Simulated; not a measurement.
# Li_i (8-fold void) (−1) in a 81-atom cell of Li2O (Fm-3m), part 2 of 2

Aim: the structure, spin and electronic states of Li_i (8-fold void) in Li2O (Fm-3m) with charge −1. The model is a cell of 81 host atoms with 1 Li put in.

Plane-wave PAW DFT, PBEsol; relaxation and single points of a defect supercell at fixed charge in a uniform background.

So far: Set-up; Relaxation, PBEsol.

## 2. Relaxation, PBEsol (continued)

Level of this step: plane-wave PAW DFT, PBEsol; relaxation of all atoms of a defect supercell at fixed charge in a uniform background; PAW set soft_1.

The steps of the relaxation:

| step | energy less that of the first step (eV) | largest force component (eV/Å) |
| --- | --- | --- |
| 1 | 0.0000 | 1.9318 |
| 2 | -1.6018 | 1.0099 |
| 3 | -2.0950 | 0.3612 |
| 4 | -2.2360 | 0.1766 |
| 5 | -2.2658 | 0.1513 |
| 6 | -2.2631 | 0.1641 |
| 7 | -2.2885 | 0.0159 |
| 8 | -2.2891 | 0.0105 |
| 9 | -2.2902 | 0.0178 |
| 10 | -2.2905 | 0.0695 |
| 11 | -2.2935 | 0.0334 |
| 12 | -2.2979 | 0.0413 |
| 13 | -2.3021 | 0.0437 |
| 14 | -2.2830 | 0.1481 |
| 15 | -2.3053 | 0.0361 |
| 16 | -2.3066 | 0.0098 |
| 17 | -2.3066 | 0.0098 |

Relaxation steps 6, 14 were tried and not accepted.

The atoms that moved most (Å, from the sites as typed, ahead of the random displacement, the mean shift of all atoms taken out):

| atom | dx | dy | dz | length |
| --- | --- | --- | --- | --- |
| Li8 | 0.062 | -0.091 | 0.104 | 0.151 |
| Li79 | 0.090 | -0.061 | -0.104 | 0.150 |
| Li22 | -0.062 | -0.103 | 0.089 | 0.150 |
| Li20 | 0.102 | 0.061 | -0.090 | 0.149 |
| Li53 | -0.090 | 0.103 | 0.059 | 0.149 |
| Li16 | -0.102 | 0.090 | -0.060 | 0.149 |
| Li25 | 0.081 | 0.082 | 0.080 | 0.140 |
| Li26 | -0.082 | -0.080 | -0.080 | 0.140 |

The largest force component ends at 0.0098 eV/Å, within the tolerance of 0.02 eV/Å. The energy fell by 2.31 eV, counted from the randomly displaced start.

Neighbours of Li82 at the end:

| atom | distance (Å) |
| --- | --- |
| Li25 | 2.121 |
| Li26 | 2.123 |
| Li8 | 2.125 |
| Li79 | 2.126 |
| Li22 | 2.129 |
| Li20 | 2.129 |
| Li53 | 2.132 |
| Li16 | 2.134 |
| O3 | 2.184 |
| O9 | 2.185 |
| O36 | 2.188 |
| O21 | 2.192 |

## 3. Single point

Defect states can disperse in a cell of this size, so the energy is taken again at a 2×2×2 shifted mesh, on the relaxed structure. This run also reports how far each state near the gap is spread.

The sampling is now a 2×2×2 shifted mesh.

File qm1.point/input.yaml:

```yaml
crystal:
  checkpoint: "../qm1.relax_smeared.run"
  host: checkpoint
total_charge: -1
basis:
  ecutwfc: 420
  xc_grid: 2
hamiltonian:
  xc: pbesol
  pseudopotentials: { kind: paw, paw: { folder: soft_1 }, xc_functional: pbe }
kpoints:
  mp_grid: { grid: [2, 2, 2], shift: [0.5, 0.5, 0.5] }
scf:
  occupations: { method: fermi_dirac, width: 0.01 }
  max_iter: 60
output:
  forces: true
  eigenvalues: true
  charged_corrections:
    epsilon: 2.94
    static_epsilon: 7.44
    defect_position: [0.166667, 0.833333, 0.833333]
  eigenstates: { localisation: true }
  populations: true
  band_densities: [{ bands: [v1, v1] }, { bands: [c1, c1] }]
  write_density: true
  write_potential: true
  volumetric_format: npy
checkpoint:
  read: "../qm1.relax_smeared.run"
  write: "../qm1.point.run"
  compress: false
  write_wavefunctions: false
  write_every: 100000
```

On the command line:

```console
> dft run input.yaml --threads 4 --pin off --max-ram 7536MiB --backend cpu --events-out ev --progress --plain --runs-dir out
```

Numbers of over 12 decimals in the logs are rounded to 6 here.

The log of the run:

```text
[...]
crystal.checkpoint: the structure is that of <dir>, a `relax` run, at its step 17: its result, under pbesol at a charge of -1 e; 82 atoms read, 0 with a starting moment; crystal.structure_sha256 for this input is
[...]
Crystal: 82 atoms, lattice volume = 647.690 Å³
Basis set: ecut = 420 eV, 12627 PW (Γ), exchange–correlation on 144×144×144 points (8 copies of the dense FFT grid, shifted against one another)
Bands: 246, of which v1, the nominal top of the filled ones, is band 164 counted from 1 (163 counted from 0)
Symmetry: 1 space group operations
[...]
k-points: 4 of 8 (time reversal used)
[...]
SCF iter   7: F=-26378.102241 eV  HF=-26378.102241 eV  |F-HF|=3.25e-9  |Δ(HF+E_count)|=   1.91e-8  Δρ=8.72e-7  dr2=5.78e-9  ethr=3.05e-11  ⟨swp⟩=6.0  Hψ=3779  notcnv=0
SCF 1 converged in 7 iterations: F = -26378.102241 eV  dr2 = 5.78e-9
[...]
SCF converged after 7 iterations
Free energy (F): -26378.102241 eV
[...]
Internal energy: -26378.102220 eV  (E = F + TS)
E sigma→0 (E₀):  -26378.102231 eV
Entropy (-TS):   -0.000020 eV (-0.000 meV/atom)
Fermi energy:    8.368643 eV
[...]
--- Forces (eV/Å), atoms counted from 1 ---
  atom   1  Li    -0.06053170    -0.06228879     0.11396870
  atom   2  Li     0.02936324     0.04633998    -0.05438245
  [... 5 atoms left out ...]
  atom   8  Li     0.10971602     0.02214093    -0.08361660
  [... 7 atoms left out ...]
  atom  16  Li     0.08797512    -0.02372227    -0.11382159
  [... 3 atoms left out ...]
  atom  20  Li    -0.08428840     0.11130495     0.01403596
  [... 1 atom left out ...]
  atom  22  Li    -0.10990399     0.08571816    -0.01470443
  [... 2 atoms left out ...]
  atom  25  Li     0.01168622     0.00805647     0.01806639
  atom  26  Li    -0.00931926    -0.01013428    -0.01684331
  [... 26 atoms left out ...]
  atom  53  Li     0.01921189    -0.08667818     0.11392245
  atom  54  O      0.00023317     0.15269726    -0.05477079
  [... 24 atoms left out ...]
  atom  79  Li    -0.01683809    -0.11538841     0.08240549
  [... 2 atoms left out ...]
  atom  82  Li    -0.00895319     0.00679588    -0.00195034
  max |Σ_I F_I| component: 2.06e-7 eV/Å
--- Charged-cell corrections in eV (Makov–Payne, q = -1.000 e, ε = 2.940 of the electrons, 7.440 with the ions) ---
[...]
E_corr1          = +0.817507  (monopole, q²α_M/2εL)
  F Makov-Payne    = n/a  (the rows are of the electrons' constant alone; dft place-levels tells what screens the charge)
[...]
--- Band table (eV) ---
[...]
[... further k-points left out ...]
--- Löwdin populations: 82 sites ---
  site symbol       q [e]
     0     Li      2.2908
     1     Li      2.2904
  [... 5 atoms left out ...]
     7     Li      2.2974
  [... 7 atoms left out ...]
    15     Li      2.2972
  [... 3 atoms left out ...]
    19     Li      2.2973
  [... 1 atom left out ...]
    21     Li      2.2974
  [... 2 atoms left out ...]
    24     Li      2.2873
    25     Li      2.2873
  [... 26 atoms left out ...]
    52     Li      2.2973
    53      O      7.2577
  [... 24 atoms left out ...]
    78     Li      2.2972
  [... 2 atoms left out ...]
    81     Li      2.3311
  spilling = 0.017486 (of n_electrons = 328.000000)
--- Band densities, each state counted as filled ---
  window                                       electrons  max residual (eV)  cut levels
  bands: [v1, v1]                               2.000000            6.8e-10           0
  bands: [c1, c1]                               2.000000             2.9e-4           0
```

Wall time 60 s (4 threads of Arm Neoverse V2, shared host); peak memory 3.1 GiB; 3.8 min of CPU time.

Under PBEsol at a 2×2×2 shifted mesh the largest force component on this structure is 0.19 eV/Å, so it isn't at rest in these settings.

States next to the filling edge at the first k-point, on the run's own zero (eigenstates.tsv). The participation number counts the atoms that a state is spread over, of 82; bands count from 0.

| spin | band | energy (eV) | occupation | participation | largest share on | share |
| --- | --- | --- | --- | --- | --- | --- |
| both | 158 | 2.713 | 2.00 | 35.2 | O60 | 0.04 |
| both | 159 | 2.714 | 2.00 | 35.3 | O15 | 0.04 |
| both | 160 | 2.719 | 2.00 | 29.8 | O69 | 0.07 |
| both | 161 | 2.927 | 2.00 | 31.8 | O69 | 0.05 |
| both | 162 | 2.927 | 2.00 | 31.9 | O69 | 0.05 |
| both | 163 | 8.284 | 2.00 | 72.2 | Li43 | 0.02 |
| both | 164 | 8.453 | 0.00 | 77.6 | Li73 | 0.02 |
| both | 165 | 8.525 | 0.00 | 75.4 | Li11 | 0.02 |
| both | 166 | 8.659 | 0.00 | 73.6 | Li29 | 0.02 |
| both | 167 | 8.804 | 0.00 | 62.7 | Li14 | 0.02 |
| both | 168 | 9.081 | 0.00 | 78.1 | Li61 | 0.02 |

Under PBEsol at the first k-point of a 2×2×2 shifted mesh, the highest filled state is spread over 72 of 82 atoms, and the lowest empty one, 0.17 eV above it, is spread over 78 of 82 atoms.

Valence electrons by atom (Löwdin), nearest atoms first, with the excess over far atoms of the same element, which can also hold differences between inequivalent host sites (the log counts sites from 0):

| atom | distance from the centre (Å) | electrons | excess |
| --- | --- | --- | --- |
| Li82 | 0.01 | 2.331 | 0.043 |
| Li26 | 2.12 | 2.287 | -0.001 |
| Li22 | 2.12 | 2.297 | 0.009 |
| Li16 | 2.13 | 2.297 | 0.009 |
| Li53 | 2.13 | 2.297 | 0.009 |
| Li25 | 2.13 | 2.287 | -0.001 |
| Li79 | 2.13 | 2.297 | 0.009 |
| Li8 | 2.13 | 2.297 | 0.009 |

Smooth density of the highest filled band in the ac plane at fractional y = 0.833, through the centre, with atoms of Li within 0.45 Å of it.

Ten even steps from '0' (0.04 × 1e-2 Å⁻³) to '9' (2.17 × 1e-2 Å⁻³), each cell a mean:
```
000000000011110000011111000
000000000112221100112221100
000000000123333210112333210
000000000123343311112344321
000000000012343321012334331
100000000001233321001223322
000000000000112211000012221
000000000000011100000000111
011111000011110000011110000
012332100011111000112221000
012333210012221100122332110
012344321011222110012333210
012334321001122210011233211
001223321000111110000122211
000112211000001110000011111
000011100000000000111110000
011111000011110000123321000
012221100012221000245664200
012333210012332100246887521
112344321012333210136899742
112344321001233211125799863
101233321000122211002578763
100122221000011110000235543
000001111000000000000012221
```
Columns run along a (9.7 Å), rows up along c (9.7 Å). Atoms in or near the plane, at fractional coordinates: Li at (0.17, 0.83).

Smooth density of the lowest empty band in the ac plane at fractional y = 0.833, through the centre, with atoms of Li within 0.45 Å of it.

Values in units of 1e-2 Å⁻³, 13 rows by 16 columns, each cell a mean:
```
0.2 0.2 0.1 0.2 0.1 0.2 0.3 0.3 0.2 0.1 0.1 0.2 0.3 0.3 0.2 0.2
0.1 0.1 0.2 0.1 0.1 0.2 0.5 0.7 0.6 0.3 0.2 0.3 0.5 0.6 0.5 0.2
0.2 0.1 0.1 0.1 0.1 0.2 0.4 0.7 0.7 0.5 0.2 0.2 0.5 0.7 0.8 0.5
0.2 0.1 0.1 0.1 0.2 0.1 0.1 0.3 0.4 0.4 0.2 0.1 0.2 0.4 0.5 0.5
0.2 0.3 0.3 0.2 0.1 0.1 0.1 0.1 0.1 0.1 0.2 0.3 0.3 0.2 0.1 0.2
0.2 0.5 0.7 0.6 0.3 0.1 0.1 0.2 0.2 0.1 0.1 0.4 0.5 0.4 0.2 0.1
0.1 0.4 0.7 0.8 0.5 0.2 0.1 0.2 0.2 0.2 0.1 0.2 0.4 0.4 0.3 0.2
0.1 0.1 0.4 0.5 0.4 0.2 0.1 0.1 0.2 0.2 0.1 0.1 0.2 0.2 0.2 0.1
0.1 0.1 0.2 0.2 0.2 0.2 0.2 0.2 0.1 0.1 0.3 0.6 0.6 0.4 0.1 0.1
0.2 0.4 0.5 0.3 0.1 0.2 0.4 0.4 0.3 0.1 0.4 1.3 2.0 1.8 0.8 0.2
0.3 0.5 0.7 0.7 0.4 0.2 0.3 0.5 0.4 0.2 0.3 1.2 2.5 3.0 2.2 0.9
0.3 0.3 0.6 0.8 0.6 0.2 0.1 0.3 0.3 0.2 0.1 0.4 1.4 2.4 2.4 1.3
0.3 0.1 0.3 0.4 0.4 0.2 0.1 0.1 0.1 0.1 0.1 0.1 0.3 0.8 1.1 0.9
```
Columns run along a (9.7 Å), rows up along c (9.7 Å). Atoms in or near the plane, at fractional coordinates: Li at (0.17, 0.83).

Valence density in the ac plane at fractional y = 0.833, through the centre, with atoms of Li within 0.45 Å of it. It is the smooth field of the valence electrons, not physical close to the nuclei.

Values in e/Å³, 13 rows by 16 columns, each cell a mean:
```
0.1 0.1 0.1 0.1 0.2 0.1 0.1 0.1 0.1 0.2 0.1 0.1 0.1 0.1 0.1 0.2
0.1 0.3 3.1 0.9 0.1 0.1 0.1 0.0 0.0 0.1 0.1 0.1 0.0 0.0 0.1 0.1
0.1 0.1 2.3 2.2 0.1 0.1 0.1 0.1 0.0 0.1 0.1 0.1 0.1 0.0 0.1 0.1
0.2 0.2 0.1 0.1 0.1 0.1 0.2 0.1 0.1 0.1 0.1 0.2 0.1 0.1 0.1 0.1
0.1 0.1 0.1 0.1 0.2 0.1 0.1 0.1 0.1 0.1 0.1 0.1 0.1 0.1 0.1 0.1
0.1 0.1 0.1 0.1 0.1 0.1 0.1 0.0 0.1 0.1 0.1 0.1 0.1 0.1 0.1 0.1
0.1 0.1 0.0 0.0 0.1 0.1 0.1 0.0 0.0 0.1 0.1 0.1 0.1 0.0 0.0 0.1
0.1 0.1 0.1 0.1 0.1 0.1 0.2 0.1 0.1 0.1 0.1 0.2 0.1 0.1 0.1 0.1
0.1 0.1 0.1 0.1 0.1 0.1 0.1 0.1 0.1 0.1 0.1 0.1 0.1 0.1 0.1 0.1
0.1 0.1 0.1 0.1 0.2 0.1 0.1 0.1 0.1 0.1 0.1 0.1 0.1 0.1 0.1 0.2
0.1 0.1 0.0 0.0 0.1 0.1 0.1 0.0 0.0 0.1 0.1 0.1 0.1 0.1 0.1 0.1
0.1 0.1 0.1 0.1 0.1 0.1 0.1 0.1 0.0 0.1 0.1 0.1 0.1 0.1 0.1 0.1
0.1 0.2 0.1 0.1 0.1 0.1 0.2 0.1 0.1 0.1 0.1 0.1 0.1 0.1 0.1 0.1
```
Columns run along a (9.7 Å), rows up along c (9.7 Å). Atoms in or near the plane, at fractional coordinates: Li at (0.17, 0.83).

From the caveats of place-levels on the PBEsol run of this state at a 2×2×2 shifted mesh, each cut to its opening words:

- charge −1: it parts from the run at its places by a charge that spreads by about 3.8 Å along one vector (1.4 Å or more is wide), by its potential at epsilon 2.94, taken [...]
- charge −1: a band-filling correction moves a carrier to the host's band edge, which changes its energy by -0.361 eV
- charge −1: its alignment with the host at atomic sites is doubtful: the mean over the far sites moves by -0.1116 eV from their farther parts to their nearer, more than [...]
- charge −1: the host's ions (past the first shell or, of a walk that freed a part, those that it held) aren't shown at rest: they stand up to 0.047 Å off their sites, 1.40 [...]
- charge −1: its displacements don't fall off away from the defect: farther atoms stand 0.019 Å off the host's places

## 4. What came out

| Quantity | Value |
| --- | --- |
| charge | −1 |
| total moment | none, the run has no spin polarisation |
| energy gained in the first finished relaxation of this state as set up | 2.31 eV, from the start as set up |
| largest displacement from the places given at the start | 0.15 Å |
| neighbours of Li82 | Li 2.12, Li 2.12, Li 2.13, Li 2.13, Li 2.13, Li 2.13, Li 2.13, Li 2.13, O 2.18, O 2.19, O 2.19 Å |
| highest filled state at the first k-point | spread over 72 of 82 atoms |
| lowest empty state at the first k-point | 0.17 eV above it, spread over 78 of 82 atoms |

At charge −1 the cell relaxes by 2.31 eV from its start (a figure that depends in part on that start) in its first finished relaxation; after the last one (PBEsol) atoms stand up to 0.15 Å from the places given at the start; at the first k-point the highest filled state is spread over 72 of 82 atoms and the lowest empty one lies 0.17 eV above it. place-levels (PBEsol) holds charge −1 at 0 μB (lowest) and 2 μB (0.20 eV over the lowest), and puts (0/−1) at 5.06 eV (with band filling) above the valence top, with a gap of 4.88 eV. The energy fell by 2.307 eV from the randomly displaced start; against the sites as typed, Li8 ends farthest off, by 0.15 Å, once the mean shift is taken out. Against a neutral run at the same places, place-levels reads the difference in charge as wide (3.83 Å where it is widest against the cell, wide from 1.37 Å); the carrier so read can be that of either run. Under PBEsol at a 2×2×2 shifted mesh, the place-levels run that reads this state adds a band-filling term of -0.36 eV, which it does where it finds carriers beyond a band edge of the host. Fixed occupations did not converge here, and a width of 0.01 eV did. Keep in mind: PBEsol makes the gap too small and tends to spread out bound carriers; force components of up to 0.19 eV/Å remain in a run at the final settings.

[Logs are printed without paths, hosts, clocks, repeated set-up lines and the standing remarks that a program may print on its own settings, such as how far it seeks lower states.]

[Hosts, paths, dates, database ids (printed as entryN), source tags and the programs' standing remarks are cut or masked in the printed files.]

[A defect's name tells the site on which it was built; relaxed atoms can leave that site.]

[For some hosts the program warned that the k-mesh of the response run may be too coarse for force constants and the static dielectric constant; such warnings are not shown here.]
